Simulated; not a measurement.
## Co3S4 (Fd-3m): relaxation for a chemical potential

A reference phase for chemical potentials: Co3S4 (Fd-3m).

Method: plane-wave PAW DFT, r2SCAN; relaxation of a reference phase for chemical potentials; PAW set soft_1.

In doubt: warnings of the run leave room for a lower electronic state, so energies may not be the lowest and differences between runs may mislead; on Fe and Co compounds r2SCAN can change the orbital order between nearby geometries, unless the shell is half filled, which bears on forces and vibrations.

## Step 1: Starting point

The structure is cubic, space group Fd-3m (No. 227). Conventional cell: a = 9.473 Å, b = 9.473 Å, c = 9.473 Å, α = 90.00°, β = 90.00°, γ = 90.00°. Co has 6 S at 2.26 Å nearest. Nearest to Co lie 4 S at 2.25 Å. Nearest to S lie 4 Co at 2.25 to 2.26 Å. Farther neighbours and most contacts between anions are not listed.

## Step 2: Reference phase

Lattice and positions are set free, within the symmetry that the program keeps.

Contents of r2scan/input.yaml:

```yaml
crystal:
  lattice:
    - [0.0, 4.7365088, 4.7365088]
    - [4.7365088, 0.0, 4.7365088]
    - [4.7365088, 4.7365088, 0.0]
  atoms:
    - { symbol: Co, position: [0.125, 0.125, 0.625], spin: 2.5 }
    - { symbol: Co, position: [0.125, 0.625, 0.125], spin: 2.5 }
    - { symbol: Co, position: [0.625, 0.125, 0.125], spin: 2.5 }
    - { symbol: Co, position: [0.125, 0.125, 0.125], spin: 2.5 }
    - { symbol: Co, position: [0.75, 0.75, 0.75], spin: 2.5 }
    - { symbol: Co, position: [0.5, 0.5, 0.5], spin: 2.5 }
    - { symbol: S, position: [0.36265133, 0.36265133, 0.36265133] }
    - { symbol: S, position: [0.33795399, 0.88734867, 0.88734867] }
    - { symbol: S, position: [0.88734867, 0.88734867, 0.33795399] }
    - { symbol: S, position: [0.88734867, 0.33795399, 0.88734867] }
    - { symbol: S, position: [0.36265133, 0.36265133, 0.91204601] }
    - { symbol: S, position: [0.36265133, 0.91204601, 0.36265133] }
    - { symbol: S, position: [0.88734867, 0.88734867, 0.88734867] }
    - { symbol: S, position: [0.91204601, 0.36265133, 0.36265133] }
magnetization:
  spin_polarized: true
basis:
  ecutwfc: 500
  xc_grid: 2
hamiltonian:
  xc: r2scan
  pseudopotentials: { kind: paw, paw: { folder: soft_1 } }
kpoints:
  mp_grid: { grid: [7, 7, 7] }
scf:
  occupations: { method: fermi_dirac, width: 0.05 }
  max_iter: 150
output:
  forces: true
  stress: true
relax:
  f_tol: 0.01
  max_steps: 60
  cell: {}
checkpoint:
  write: "../r2scan.run"
  compress: false
  write_wavefunctions: false
  write_every: 100000
```

Command:

```sh
dft run input.yaml --threads 4 --pin off --max-ram 6594MiB --backend cpu --events-out ev --progress --plain --runs-dir out
```

Numbers of over 12 decimals in the logs are rounded to 6 here.

The program printed:

```text
[... repeated set-up lines and file paths are left out, and long positions are rounded to six places ...]
Engine: dft, aarch64-unknown-linux-gnu
Pseudopotentials: kind: paw
Pseudopotential: Co, paw, valence charge 17, recommended cutoff 500 eV (meta_gga), soft_1/Co.paw
Pseudopotential: S, paw, valence charge 6, recommended cutoff 500 eV (meta_gga), soft_1/S.paw
Functional definition: r2SCAN
  parameter k0 = 0.174
  parameter k1 = 0.065
  parameter a1 = 4.9479
  exchange = r2scan_x(k0 = k0, k1 = k1, a1 = a1)
  correlation = r2scan_c
Crystal: 14 atoms, lattice volume = 212.523 Å³
Basis set: ecut = 500 eV, 5329 PW (Γ), exchange–correlation on 100×100×100 points (8 copies of the dense FFT grid, shifted against one another)
Bands: 99, of which v1, the nominal top of the filled ones, is band 75 counted from 1 (74 counted from 0)
Symmetry: 48 space group operations
Space group: Fd-3m (ITA 227), of the structure as read, at distance tolerance 6.0e-5 Å
Magnetic group: BNS 227.128 (UNI 1630), of the structure as read, at distance tolerance 6.0e-5 Å
k-points: 20 of 343
Non-local potential: Co, projectors of the file, l = 0: 3, l = 1: 2, l = 2: 3, l = 3: 1
Non-local potential: S, projectors of the file, l = 0: 2, l = 1: 2, l = 2: 1
PAW form: soft (Blöchl's): semilocal exchange-correlation on the pseudo side does not see the compensation charge
PAW frozen core: Co, regenerated for the run's functional (the file was generated under x = pbe(κ = 0.804, μ = 0.219515), c = pbe(β = 0.066725))
PAW frozen core: S, regenerated for the run's functional (the file was generated under x = pbe(κ = 0.804, μ = 0.219515), c = pbe(β = 0.066725))
PAW one-centre angular grid: Co, 590 points (default); XC on 160 Gauss nodes
PAW one-centre angular grid: S, 302 points (default); XC on 160 Gauss nodes
Initial density: superposition of atomic densities (chi_scale 0.1, normalization cell, long waves kept (reshape's long-wave potential 0.00 eV rms))
Starting moments: Σ|m| = 15 μB on 6 of 14 sites
Initial wavefunctions: pseudopotential atomic-orbital guess
Functional: x = r2scan, c = r2scan; τ floored in thin density (d = 2e-4 eV/Å³)
iter 1 solved again at ethr=1.78e-3 eV; its pass at ethr=3.10e-3 eV (dr2=2.67e0 eV) is discarded
SCF iter   1: F=—  HF=-38032.607047 eV  |F-HF|=—  |Δ(HF+E_count)|=         —  Δρ=3.10e-2 (↑3.10e-2 ↓2.53e-2)  dr2=3.14e0  dr2_τ=5.78e-2  dr2_m=3.60e-1  M=13.228 μB ∫|m|=13.550 μB  β_m=1.00  ethr=1.78e-3  ⟨swp⟩=3.6  Hψ=24551  notcnv=0
Mixer restart at iter 1: flushing history
preconditioner: auto → Kerker (q_TF=auto, 2.574 Å⁻¹)  [metal: Δε(μ)=0.003 eV  Ē_g=9.611 eV  σ=0.050 eV  W_gap=0.02  n_scr=58 (ndim 8)  ℏωp=25.7 eV  f_vac=0.000  D(μ)=26.74/eV (n_scr^D=386)]
spin=Collinear: Kerker preconditioning applied to the charge; magnetization (m = ρ↑ − ρ↓) channel mixes plain (no charge-response kernel on spin).
SCF iter   2: F=—  HF=-38032.695931 eV  |F-HF|=—  |Δ(HF+E_count)|=   8.89e-2  Δρ=2.99e-2 (↑1.51e-2 ↓2.99e-2)  dr2=2.73e0  dr2_τ=1.13e-2  dr2_m=2.63e-1  M=12.211 μB ∫|m|=12.757 μB  β_m=1.00  ethr=1.78e-3  ⟨swp⟩=3.8  Hψ=7414  notcnv=0  defer=264  κ⁻¹=1.0e0(r=1)
SCF iter   3: F=—  HF=-38033.990436 eV  |F-HF|=—  |Δ(HF+E_count)|=    1.29e0  Δρ=2.92e-2 (↑1.41e-2 ↓2.92e-2)  dr2=2.68e0  dr2_τ=1.10e-2  dr2_m=2.88e-1  M=11.579 μB ∫|m|=12.312 μB  β_m=1.00  ethr=1.78e-3  ⟨swp⟩=2.0  Hψ=4981  notcnv=0  defer=371  κ⁻¹=6.0e-3(r=2)
SCF iter   4: F=—  HF=-38037.260024 eV  |F-HF|=—  |Δ(HF+E_count)|=    3.27e0  Δρ=2.38e-2 (↑1.22e-2 ↓2.38e-2)  dr2=2.08e0  dr2_τ=6.56e-3  dr2_m=2.91e-1  M=9.481 μB ∫|m|=11.055 μB  β_m=1.00  ethr=1.78e-3  ⟨swp⟩=3.0  Hψ=6665  notcnv=0  defer=400  κ⁻¹=2.2e-3(r=3)
SCF iter   5: F=—  HF=-38039.386273 eV  |F-HF|=—  |Δ(HF+E_count)|=    2.13e0  Δρ=1.72e-2 (↑1.00e-2 ↓1.72e-2)  dr2=1.23e0  dr2_τ=3.31e-3  dr2_m=1.97e-1  M=6.966 μB ∫|m|=9.558 μB  β_m=1.00  ethr=1.39e-3  ⟨swp⟩=3.0  Hψ=5803  notcnv=0  defer=401  κ⁻¹=1.6e-3(r=4)
SCF iter   6: F=—  HF=-38041.081225 eV  |F-HF|=—  |Δ(HF+E_count)|=    1.69e0  Δρ=3.26e-2 (↑1.60e-2 ↓3.26e-2)  dr2=7.57e-1  dr2_τ=2.07e-2  dr2_m=1.04e0  M=5.705 μB ∫|m|=6.888 μB  β_m=1.00  ethr=8.21e-4  ⟨swp⟩=3.3  Hψ=7849  notcnv=0  defer=401  κ⁻¹=9.1e-4(r=5)
SCF iter   7: F=—  HF=-38042.548895 eV  |F-HF|=—  |Δ(HF+E_count)|=         —  Δρ=1.16e-2 (↑1.16e-2 ↓1.10e-2)  dr2=1.85e-1  dr2_τ=6.52e-3  dr2_m=2.19e-1  M=5.522 μB ∫|m|=6.056 μB  β_m=1.00  ethr=5.04e-4  ⟨swp⟩=2.0  Hψ=7162  notcnv=0  defer=477
Mixer restart at iter 7: flushing history
SCF iter   8: F=—  HF=-38043.088632 eV  |F-HF|=—  |Δ(HF+E_count)|=   5.40e-1  Δρ=1.34e-2 (↑1.34e-2 ↓9.16e-3)  dr2=7.12e-1  dr2_τ=3.35e-3  dr2_m=4.83e-2  M=5.888 μB ∫|m|=6.008 μB  β_m=1.00  ethr=3.33e-5  ⟨swp⟩=3.0  Hψ=8234  notcnv=0  defer=477
SCF iter   9: F=—  HF=-38043.127800 eV  |F-HF|=—  |Δ(HF+E_count)|=   3.92e-2  Δρ=4.80e-3 (↑4.80e-3 ↓2.42e-3)  dr2=1.20e-1  dr2_τ=7.96e-4  dr2_m=4.28e-3  M=5.891 μB ∫|m|=5.977 μB  β_m=1.00  ethr=3.33e-5  ⟨swp⟩=3.0  Hψ=8096  notcnv=0  defer=504  κ⁻¹=1.0e0(r=1)
SCF iter  10: F=—  HF=-38043.152317 eV  |F-HF|=—  |Δ(HF+E_count)|=   2.45e-2  Δρ=2.12e-3 (↑2.12e-3 ↓1.55e-3)  dr2=3.82e-2  dr2_τ=5.99e-5  dr2_m=2.94e-4  M=5.888 μB ∫|m|=5.970 μB  β_m=1.00  ethr=3.33e-5  ⟨swp⟩=2.0  Hψ=5817  notcnv=0  defer=504  κ⁻¹=1.7e-2(r=2)
SCF iter  11: F=—  HF=-38043.165147 eV  |F-HF|=—  |Δ(HF+E_count)|=   1.28e-2  Δρ=8.24e-4 (↑7.46e-4 ↓8.24e-4)  dr2=4.91e-3  dr2_τ=3.63e-5  dr2_m=4.28e-5  M=5.879 μB ∫|m|=5.958 μB  β_m=1.00  ethr=2.55e-5  ⟨swp⟩=2.0  Hψ=5734  notcnv=0  defer=504  κ⁻¹=3.5e-3(r=3)
SCF iter  12: F=—  HF=-38043.168393 eV  |F-HF|=—  |Δ(HF+E_count)|=   3.25e-3  Δρ=8.94e-4 (↑7.79e-4 ↓8.94e-4)  dr2=3.83e-3  dr2_τ=2.26e-5  dr2_m=1.85e-5  M=5.865 μB ∫|m|=5.940 μB  β_m=1.00  ethr=3.27e-6  ⟨swp⟩=2.0  Hψ=7490  notcnv=0  defer=504  κ⁻¹=4.2e-4(r=4)
SCF iter  13: F=—  HF=-38043.171751 eV  |F-HF|=—  |Δ(HF+E_count)|=   3.36e-3  Δρ=6.79e-4 (↑4.57e-4 ↓6.79e-4)  dr2=2.34e-3  dr2_τ=8.07e-6  dr2_m=2.95e-5  M=5.859 μB ∫|m|=5.933 μB  β_m=1.00  ethr=2.55e-6  ⟨swp⟩=2.2  Hψ=5710  notcnv=0  defer=504  κ⁻¹=7.4e-5(r=5)
SCF iter  14: F=—  HF=-38043.172726 eV  |F-HF|=—  |Δ(HF+E_count)|=   9.75e-4  Δρ=1.63e-4 (↑1.53e-4 ↓1.63e-4)  dr2=3.22e-4  dr2_τ=8.55e-7  dr2_m=1.13e-5  M=5.855 μB ∫|m|=5.928 μB  β_m=1.00  ethr=1.56e-6  ⟨swp⟩=2.0  Hψ=5820  notcnv=0  defer=504  κ⁻¹=2.6e-5(r=6)
SCF iter  15: F=—  HF=-38043.172735 eV  |F-HF|=—  |Δ(HF+E_count)|=   9.62e-6  Δρ=2.04e-4 (↑2.04e-4 ↓1.17e-4)  dr2=2.50e-4  dr2_τ=7.90e-7  dr2_m=1.37e-5  M=5.854 μB ∫|m|=5.927 μB  β_m=1.00  ethr=2.15e-7  ⟨swp⟩=2.0  Hψ=6025  notcnv=0  defer=504  κ⁻¹=2.0e-5(r=7)
[...]
SCF iter   7: F=—  HF=-38043.173106 eV  |F-HF|=—  |Δ(HF+E_count)|=   1.29e-7  Δρ=3.26e-6 (↑2.59e-6 ↓3.26e-6)  dr2=4.27e-8  dr2_τ=1.13e-10  dr2_m=4.35e-10  M=5.865 μB ∫|m|=5.938 μB  β_m=1.00  ethr=2.96e-10  ⟨swp⟩=2.0  Hψ=4991  notcnv=0  κ⁻¹=2.0e-7(r=6)
SCF iter   8: F=—  HF=-38043.173106 eV  |F-HF|=—  |Δ(HF+E_count)|=   7.73e-9  Δρ=3.19e-6 (↑2.93e-6 ↓3.19e-6)  dr2=4.65e-8  dr2_τ=1.20e-10  dr2_m=2.38e-10  M=5.865 μB ∫|m|=5.938 μB  β_m=1.00  ethr=2.85e-11  ⟨swp⟩=1.4  Hψ=4014  notcnv=0  κ⁻¹=1.3e-7(r=7)
SCF iter   9: F=—  HF=-38043.173106 eV  |F-HF|=—  |Δ(HF+E_count)|=   3.76e-9  Δρ=3.13e-6 (↑2.88e-6 ↓3.13e-6)  dr2=4.46e-8  dr2_τ=1.16e-10  dr2_m=2.75e-10  M=5.865 μB ∫|m|=5.938 μB  β_m=1.00  ethr=2.85e-11  ⟨swp⟩=1.0  Hψ=3960  notcnv=0  κ⁻¹=7.9e-8(r=8)
SCF iter  10: F=—  HF=-38043.173106 eV  |F-HF|=—  |Δ(HF+E_count)|=   1.64e-9  Δρ=2.66e-6 (↑2.44e-6 ↓2.66e-6)  dr2=3.22e-8  dr2_τ=8.46e-11  dr2_m=1.79e-10  M=5.865 μB ∫|m|=5.938 μB  β_m=1.00  ethr=2.85e-11  ⟨swp⟩=1.0  Hψ=3960  notcnv=0  κ⁻¹=1.2e-7(r=8)
SCF iter  11: F=—  HF=-38043.173106 eV  |F-HF|=—  |Δ(HF+E_count)|=   5.72e-9  Δρ=3.20e-7 (↑3.20e-7 ↓2.46e-7)  dr2=3.16e-10  dr2_τ=1.77e-12  dr2_m=5.71e-12  M=5.865 μB ∫|m|=5.938 μB  β_m=1.00  ethr=2.15e-11  ⟨swp⟩=2.3  Hψ=4997  notcnv=0  κ⁻¹=2.2e-7(r=8)
SCF iter  12: F=—  HF=-38043.173106 eV  |F-HF|=—  |Δ(HF+E_count)|=   2.63e-9  Δρ=1.00e-7 (↑1.00e-7 ↓5.85e-8)  dr2=1.84e-11  dr2_τ=3.99e-13  dr2_m=6.91e-12  M=5.865 μB ∫|m|=5.938 μB  β_m=1.00  ethr=1.00e-12  ⟨swp⟩=2.0  Hψ=5946  notcnv=0  κ⁻¹=6.2e-7(r=8)
SCF iter  13: F=—  HF=-38043.173106 eV  |F-HF|=—  |Δ(HF+E_count)|=  1.46e-11  Δρ=5.62e-8 (↑5.62e-8 ↓4.57e-8)  dr2=2.12e-11  dr2_τ=1.86e-13  dr2_m=2.15e-13  M=5.865 μB ∫|m|=5.938 μB  β_m=1.00  ethr=1.00e-12  ⟨swp⟩=1.7  Hψ=4050  notcnv=0  κ⁻¹=1.9e-6(r=8)
SCF iter  14: F=—  HF=-38043.173106 eV  |F-HF|=—  |Δ(HF+E_count)|=  7.28e-11  Δρ=3.77e-8 (↑3.77e-8 ↓3.52e-8)  dr2=9.88e-12  dr2_τ=9.35e-14  dr2_m=1.43e-13  M=5.865 μB ∫|m|=5.938 μB  β_m=1.00  ethr=1.00e-12  ⟨swp⟩=1.0  Hψ=3960  notcnv=0  κ⁻¹=8.6e-7(r=8)
SCF iter  15: F=—  HF=-38043.173106 eV  |F-HF|=—  |Δ(HF+E_count)|=  7.28e-12  Δρ=2.17e-8 (↑2.17e-8 ↓1.78e-8)  dr2=4.70e-12  dr2_τ=2.73e-14  dr2_m=2.86e-14  M=5.865 μB ∫|m|=5.938 μB  β_m=1.00  ethr=1.00e-12  ⟨swp⟩=1.0  Hψ=3960  notcnv=0  κ⁻¹=1.2e-5(r=8)
SCF iter  16: F=—  HF=-38043.173106 eV  |F-HF|=—  |Δ(HF+E_count)|=  7.28e-12  Δρ=1.65e-8 (↑1.54e-8 ↓1.65e-8)  dr2=2.12e-12  dr2_τ=1.03e-14  dr2_m=4.08e-14  M=5.865 μB ∫|m|=5.938 μB  β_m=1.00  ethr=1.00e-12  ⟨swp⟩=1.0  Hψ=3960  notcnv=0  κ⁻¹=4.7e-6(r=8)
SCF iter  17: F=—  HF=-38043.173106 eV  |F-HF|=—  |Δ(HF+E_count)|=  2.18e-11  Δρ=2.28e-8 (↑2.23e-8 ↓2.28e-8)  dr2=2.17e-12  dr2_τ=2.18e-14  dr2_m=1.17e-14  M=5.865 μB ∫|m|=5.938 μB  β_m=1.00  ethr=1.00e-12  ⟨swp⟩=1.0  Hψ=3960  notcnv=0  κ⁻¹=1.5e-6(r=8)
SCF iter  18: F=-38043.173106 eV  HF=-38043.173106 eV  |F-HF|=2.91e-11  |Δ(HF+E_count)|=  3.64e-11  Δρ=9.66e-8 (↑7.98e-8 ↓9.66e-8)  dr2=5.31e-11  dr2_τ=1.59e-13  dr2_m=1.12e-12  M=5.865 μB ∫|m|=5.938 μB  ethr=1.00e-12  ⟨swp⟩=2.5  Hψ=9952  notcnv=0
SCF 4 converged in 18 iterations: F = -38043.173106 eV  dr2 = 5.31e-11
relax step   4: F+E_penalty+E_count = -38043.17310647 eV  Δ(F+E_penalty+E_count) = -1.982e-4 eV  max|allowed force component| = 1.702e-4 eV/Å  Δτ_max = 0.0000 Å  P = +0.001 GPa  Ω = 212.979 Å³  stress off target by 1.41e-3 GPa  SCF on the basis re-selected at this cell (its energy is not comparable with the rows above)  (18 SCF iters)
basis re-selected at this cell: Δ(F+E_penalty+E_count) = -1.982e-4 eV, ΔP = +0.001 GPa vs the last step (what re-selecting the basis moved, of the pressure what is left beyond the Pulay correction that the steps carried, after the strain that the cell walked [...]
WARN: an SCF from ferrimagnetic starting moments (2.50, 2.50, 2.50, 2.50, -2.50, 2.50, 0.00, 0.00, 0.00, 0.00, 0.00, 0.00, 0.00, 0.00 Bohr magnetons, atom by atom) was not made, by what the run has read of turns of its moments that order reads lower: the deck [...]
SCF converged after 18 iterations
Stability not checked: this state was not tested for a lower state beside it, because the mixer in use, unlike msr1, does not test its closes by its own steps (another_mixer; see scf.mixing.algorithm and scf.lower_state_search)
Magnetization: 5.8651 μB (77.9326 up, 72.0674 down)
Absolute magnetization: 5.9355 μB (∫|ρ↑−ρ↓|, with the PAW one-centre terms)
Spin contamination: 0.1193 ħ² per cell (⟨S²⟩ above its minimum at these occupations)
Per-site moments (μB) at R_I (Å): [(0.179260, 0.931608), (0.179260, 0.931608), (0.179260, 0.931608), [... 11 left out ...]
Free energy (F): -38043.173106 eV
Harris-Foulkes:  -38043.173106 eV  (|F-HF|=2.91e-11)
Internal energy: -38043.152646 eV  (E = F + TS)
E sigma→0 (E₀):  -38043.162876 eV
Entropy (-TS):   -0.020461 eV (-1.461 meV/atom)
Fermi energy:    10.582379 eV
--- Per-component energies (eV) ---
  E_band       = -2284.415886
  E_kinetic    = 2606.940501
  E_local      = -23938.032147  (includes V_loc(G=0)·N_el)
  E_nonlocal   = 2905.665236
  E_hartree    = 10563.932862
  E_xc         = -1193.135141
  E_vxc        = -1484.296241  (∫ρ·V_xc dr)
  E_paw        = -14453.955232  (= ΣΔE_a)
  E_vpaw       = -3591.706706  (= ΣTr[D̂ρ^β])
  E_aug_tail   = -0.000462  (compensation charges beyond the density's cutoff)
  E_vtau       = 89.146879  (kinetic-family band-sum trace: ∫τ·v_τ [+ j·A + Jᵃ·Aᵃ] dr)
  E_ewald      = -14531.918897
  E_core_change = -2.649366  (= ΣΔE_core)
  E_smearing   = -0.020461  (= −TS)
  E_closure    = -0.000000  (closes the sum)
  Σ components = -38043.173106   (vs F -38043.173106, Δ=0.00e0)
--- Forces (eV/Å), atoms counted from 1 ---
  atom   1  Co     0.00000000    -0.00000000    -0.00000000
  atom   2  Co     0.00000000    -0.00000000    -0.00000000
  atom   3  Co     0.00000000    -0.00000000     0.00000000
  atom   4  Co    -0.00000000    -0.00000000     0.00000000
  atom   5  Co    -0.00000000    -0.00000000    -0.00000000
  atom   6  Co     0.00000000     0.00000000     0.00000000
  atom   7  S      0.00017020     0.00017020     0.00017020
  atom   8  S     -0.00017020     0.00017020     0.00017020
  atom   9  S      0.00017020     0.00017020    -0.00017020
  atom  10  S      0.00017020    -0.00017020     0.00017020
  atom  11  S     -0.00017020    -0.00017020     0.00017020
  atom  12  S     -0.00017020     0.00017020    -0.00017020
  atom  13  S     -0.00017020    -0.00017020    -0.00017020
  atom  14  S      0.00017020    -0.00017020    -0.00017020
  max |Σ_I F_I| component: 7.02e-18 eV/Å
--- Stress (GPa, compression-positive) ---
        0.001409       0.000000      -0.000000
       -0.000000       0.001409      -0.000000
       -0.000000      -0.000000       0.001409
  P = ⅓ Tr σ = 0.0014 GPa (0.014 kbar)
--- Relaxed structure (3 steps of the walk, 3 accepted, 1 SCFs on fresh bases) ---
  F+E_penalty+E_count = -38043.17310647 eV   max|allowed force component| = 1.702e-4 eV/Å   (the final SCF, on the basis selected at the relaxed cell)
  cell:  # Å, volume = 212.9794 Å³
    - [0.0, 4.739900, 4.739900]
    - [4.739900, 0, 4.739900]
    - [4.739900, 4.739900, 0]
  atoms:
    - { symbol: Co, position: [0.125, 0.125, 0.625000] }
    - { symbol: Co, position: [0.125, 0.625000, 0.125] }
    - { symbol: Co, position: [0.625000, 0.125, 0.125] }
    - { symbol: Co, position: [0.125, 0.125, 0.125] }
    - { symbol: Co, position: [0.75, 0.75, 0.75] }
    - { symbol: Co, position: [0.5, 0.5, 0.5] }
    - { symbol: S, position: [0.362590, 0.362590, 0.362590] }
    - { symbol: S, position: [0.337771, 0.887410, 0.887410] }
    - { symbol: S, position: [0.887410, 0.887410, 0.337771] }
    - { symbol: S, position: [0.887410, 0.337771, 0.887410] }
    - { symbol: S, position: [0.362590, 0.362590, 0.912229] }
    - { symbol: S, position: [0.362590, 0.912229, 0.362590] }
    - { symbol: S, position: [0.887410, 0.887410, 0.887410] }
    - { symbol: S, position: [0.912229, 0.362590, 0.362590] }
```

Run time: 5.3 min. Hardware: 4 threads of Arm Neoverse N1, shared host; peak memory 1.5 GiB.

Little changed from the start: no atom moved by 0.005 Å and no cell edge by 0.1 %.

Numbers from this step:

```yaml
total_moment: 5.865 μB
integral_of_the_absolute_spin_density: 5.935 μB
spin_contamination: 0.1193
energy_per_atom_on_the_program_s_zero: -2717.3688 eV
```

Site moment by atom:

```tsv
atom	site moment (μB)
Co1	0.18
Co2	0.18
Co3	0.18
Co4	0.18
Co5	2.13
Co6	2.13
S7	0.04
S8	0.04
S9	0.04
S10	0.04
S11	0.04
S12	0.04
S13	0.04
S14	0.04
```

## Step 3: What came out

| Property | Result |
| --- | --- |
| formation energy from Co (hcp) and S (Pnnm) | -0.541 eV/atom |
| volume per atom, start and end | 15.18 and 15.21 Å³ |
| cell vectors at the end, lengths | 6.703, 6.703, 6.703 Å |
| total moment per atom | 0.42 μB |

**Reading.** The energy per atom is on the program's own zero and has a meaning only in differences between runs alike. One magnetic start was tried, so a lower magnetic order may exist. More than half of the starting moments were lost; a state of higher spin may be the true one.

[Logs are printed without paths, hosts, clocks, repeated set-up lines and the standing remarks that a program may print on its own settings, such as how far it seeks lower states.]

[Elemental Th, Pa, Ac and Ra were run at their measured lattice, without relaxation.]

[Hosts, paths, dates, database ids (printed as entryN), source tags and the programs' standing remarks are cut or masked in the printed files.]
